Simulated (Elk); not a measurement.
# Magnetic state of KTiS2 from several starts, part 2 of 2

Aim: find out whether KTiS2 carries moments, and which collinear order costs least.

Elk 11.2.3 (patched build); PBE with U = 2.70 eV, J = 0.90 eV on Ti d; all-electron APW+lo, Dirac cores, scalar-relativistic bands.

So far. Step 2 (Start 1: ferro +): After 24 cycles the largest moment stands at 0.834 μB.

## (3) Order 2, typed as antiferro q=(0,0,1/2) +-

An opposed order shows whether the pairs that it reverses prefer unlike signs.

The cell is doubled to 8 atoms to hold this order. Its mesh is chosen so that both cells sample the same points.

elk.in reads:

```
tasks
  0

xctype
  20

rgkmax
  7.0

nempty
  12

swidth
  0.002

reducebf
  0.6

epsengy
  1e-05

maxscl
  100

lmaxi
  2

spinpol
  .true.

sppath
  './'

avec
  3.46061378413 1.99798629970 13.78908614460
  -3.46061378413 1.99798629970 13.78908614460
  0.00000000000 -7.99194519920 27.57817228920

atoms
  3
  'K.in'
  2
  0.5000000000 0.5000000000 0.2500000000   0.000000 0.000000 0.000000
  0.5000000000 0.5000000000 0.7500000000   0.000000 0.000000 0.000000
  'Ti.in'
  2
  0.0000000000 0.0000000000 0.0000000000   0.000000 0.000000 -0.075000
  0.0000000000 0.0000000000 0.5000000000   0.000000 0.000000 0.075000
  'S.in'
  4
  0.7294740000 0.7294740000 0.3647370000   0.000000 0.000000 0.000000
  0.7294740000 0.7294740000 0.8647370000   0.000000 0.000000 0.000000
  0.2705260000 0.2705260000 0.1352630000   0.000000 0.000000 0.000000
  0.2705260000 0.2705260000 0.6352630000   0.000000 0.000000 0.000000

ngridk
  6 6 3

dft+u
  1 1
  2 2 0.099223 0.033074
```

Run with:

```bash
> OMP_NUM_THREADS=2 elk
```

Numbers of over 12 decimals in the logs are rounded to 6 here.

The log of the run:

```text
┌─────────────────────────┐
│ Elk code version 11.2.3 │
└─────────────────────────┘

All units are atomic (Hartree, Bohr, etc.)

┌─────────────────────────────────────────────────┐
│ Ground-state run starting from atomic densities │
└─────────────────────────────────────────────────┘

Lattice vectors :
   3.460613784       1.997986300       13.78908614
  -3.460613784       1.997986300       13.78908614
   0.000000000      -7.991945199       27.57817229

Species : 1 (K)
 muffin-tin radius :    2.400000000
 atomic positions (lattice), magnetic fields (Cartesian) :
  1 :   0.00000000  0.00000000  0.00000000    0.00000000  0.00000000  0.00000000
  2 :   0.00000000  0.00000000  0.50000000    0.00000000  0.00000000  0.00000000

Species : 2 (Ti)
 muffin-tin radius :    2.400000000
 atomic positions (lattice), magnetic fields (Cartesian) :
  1 :   0.50000000  0.50000000 -0.25000000    0.00000000  0.00000000 -0.07500000
  2 :   0.50000000  0.50000000  0.25000000    0.00000000  0.00000000  0.07500000

Species : 3 (S)
 muffin-tin radius :    2.200000000
 atomic positions (lattice), magnetic fields (Cartesian) :
  1 :   0.22947400  0.22947400  0.11473700    0.00000000  0.00000000  0.00000000
  2 :   0.22947400  0.22947400 -0.38526300    0.00000000  0.00000000  0.00000000
  3 :  -0.22947400 -0.22947400 -0.11473700    0.00000000  0.00000000  0.00000000
  4 :  -0.22947400 -0.22947400  0.38526300    0.00000000  0.00000000  0.00000000

Total number of atoms per unit cell :    8
Total muffin-tin volume :    410.0322956
 ratio of muffin-tin to unit cell volume :   0.3583898443

Spin treatment :
 spin-polarised
 global magnetic field (Cartesian) :    0.000000000       0.000000000       0.000000000
 collinear magnetisation in z-direction

Number of Bravais lattice symmetries :    4
Number of crystal symmetries         :    8
Crystal has inversion symmetry
Real symmetric eigensolver will be used

k-point grid :      6     6     3
k-point offset :    0.000000000       0.000000000       0.000000000
k-point set is reduced with full crystal symmetry group
Total number of k-points :       34

Muffin-tin radius times maximum |G+k| :    7.000000000
 using average radius
Maximum |G+k| for APW functions       :    3.043478261
Maximum (1/2)|G+k|²                   :    4.631379962
Maximum |G| for potential and density :    12.00000000
Constant for pseudocharge density :    7
 order of it for each species :   14  14  14
 order of it for pair densities of each species (exact exchange by exxq0 0: 14) :   11  11   8
Radial integration step length :    1

G-vector grid sizes :     56    56   112
Number of G-vectors :    33393

Maximum angular momentum used for
 APW functions            :    8
 outer part of muffin-tin :    6

Number of empty states         :     96
Total number of valence states :    260
Total number of core states    :     80

Third-order local-orbitals added for an l without core states : T
Total number of local-orbitals :     72

Exchange-correlation functional :     20     0     0
 Perdew-Burke-Ernzerhof, Phys. Rev. Lett. 77, 3865 (1996)
 gradient requirement :    1
 generalised gradient approximation (GGA)

DFT+U calculation
 fully localised limit (FLL)
 see Phys. Rev. B 52, R5467 (1995)
 species : 2 (Ti), l = 2, U =   0.09922300, J =   0.03307400

Smearing type :    3
 Fermi-Dirac
Smearing width :   0.2000000000E-02
Effective electronic temperature (K) :    631.5500496

Mixing type :    3
 Broyden mixing, J. Phys. A: Math. Gen. 17, L317 (1984)

Kohn-Sham potential initialised from atomic data

┌──────────────────────────────┐
│ Self-consistent loop started │
└──────────────────────────────┘

[... earlier loops left out ...]

┌──────────────────┐
│ Loop number : 19 │
└──────────────────┘

[key lines of the parts left out:]
total energy                :     -4508.9813396977
```

Run time: 16 min. Hardware: 2 threads of Arm Neoverse V2, shared host; peak memory 0.44 GiB.

The run was cut off at its time limit.

It was cut off while still iterating. More time helps where the residual falls; where it has stalled, the mixing must change.

After 18 loops the RMS change of the potential stands at 4e-04 Ha, and it does not fall steadily.

## (4) Run 3 (no spin polarisation)

A run without seeds gives the energy of the state without moments.

elk.in reads:

```
tasks
  0

xctype
  20

rgkmax
  7.0

nempty
  12

swidth
  0.002

epsengy
  1e-05

maxscl
  100

lmaxi
  2

sppath
  './'

avec
  3.46061378413 1.99798629970 13.78908614460
  -3.46061378413 1.99798629970 13.78908614460
  0.00000000000 -3.99597259960 13.78908614460

atoms
  3
  'K.in'
  1
  0.5000000000 0.5000000000 0.5000000000   0.000000 0.000000 0.000000
  'Ti.in'
  1
  0.0000000000 0.0000000000 0.0000000000   0.000000 0.000000 0.000000
  'S.in'
  2
  0.7294740000 0.7294740000 0.7294740000   0.000000 0.000000 0.000000
  0.2705260000 0.2705260000 0.2705260000   0.000000 0.000000 0.000000

ngridk
  6 6 6

dft+u
  1 1
  2 2 0.099223 0.033074
```

Run with:

```bash
> OMP_NUM_THREADS=2 elk
```

The log of the run:

```text
Warning(gndstate): forces or DFT+U at lmaxo under 8 : 6
  [figures from our tests cut]: type lmaxo 8 and lmaxapw 10

--- INFO.OUT ---
┌─────────────────────────┐
│ Elk code version 11.2.3 │
└─────────────────────────┘

All units are atomic (Hartree, Bohr, etc.)

┌─────────────────────────────────────────────────┐
│ Ground-state run starting from atomic densities │
└─────────────────────────────────────────────────┘

Lattice vectors :
   3.460613784       1.997986300       13.78908614
  -3.460613784       1.997986300       13.78908614
[...]
species : 2 (Ti)
   atom 1                    :    20.18742547     ( -0.2204379879E-06)
  species : 3 (S)
   atom 1                    :    14.59468376     (  0.7061240901E-04)
   atom 2                    :    14.59468376     (  0.7061240901E-04)
 total in muffin-tins        :    67.00831023
 total calculated charge     :    72.99870555
 total charge                :    73.00000000
 error                       :   0.1294450735E-02

┌──────────────────────────────┐
│ Self-consistent loop stopped │
└──────────────────────────────┘

Warning : forces or DFT+U at lmaxo under 8 : 6

Wrote STATE.OUT

[key lines of the parts left out:]
total energy                :     -2254.4822548767
```

Elapsed: 70 s, on 2 threads; peak memory 0.18 GiB.

Read from the output:

- density of states at the Fermi level: 3.384 states/eV/cell
- final state: non-magnetic (no spin polarisation)

It lies 132 meV a seeded atom over the first start.

## (5) The states side by side

These are free energies at a smearing of 0.0544 eV, so its entropy term is in the differences. They are divided by the number of seeded atoms, so that cells of unlike size compare. Wavevectors q in the names are fractions of the reciprocal vectors of the first run's cell.

Orders:

| start | final state | typed order kept | energy over the lowest (meV a seeded atom) | largest sphere moment (μB) | net moment (μB a primitive cell) | DOS at the Fermi level (states/eV a primitive cell) | mesh matched | CPU time (s) |
| --- | --- | --- | --- | --- | --- | --- | --- | --- |
| ferro + | ferromagnetic | yes | 0 | 0.834 | 1 | 1.997 | yes | 463.2 |
| no spin polarisation | non-magnetic | - | 131.9 | 0 | 0 | 3.384 | yes | 133.6 |

## (6) Results

```
lower run                               : with moments
largest site moment                     : 0.834 μB
next state                              : non-magnetic, 132 meV a seeded atom higher
run without spin seeds, over the lowest : 132 meV a seeded atom
```

What this shows: No opposed order could be compared. The parallel start holds moments up to 0.834 μB. 1 start gave no converged result and is missing from the ranking; a lower order may hide there. Under a U a spinless open shell is left with part-filled orbitals, which the U penalises, so its energy is no clean measure of what the moments gain. No antiferromagnetic order was obtained, so the session says nothing on how the moments order. With a GGA and lmaxo under 10 this build's totals carry angular errors that reach some ten meV an atom in oxides, so smaller differences are in doubt. Under a U a part-filled d shell can order its orbitals; no such lower state was searched for, and the cell's symmetry can forbid it.

[Logs and program files are shortened in this print: banners, set-up blocks, solver, clock and traceback lines can be left out without a mark of their own.]

[Logs are printed without paths, hosts, clocks, repeated set-up lines and the standing remarks that a program may print on its own settings, such as how far it seeks lower states.]

[Hosts, paths, dates, database ids (printed as entryN), source tags and the programs' standing remarks are cut or masked in the printed files.]

[Where a cell is said to come from a database of computed structures, the database is the Materials Project.]
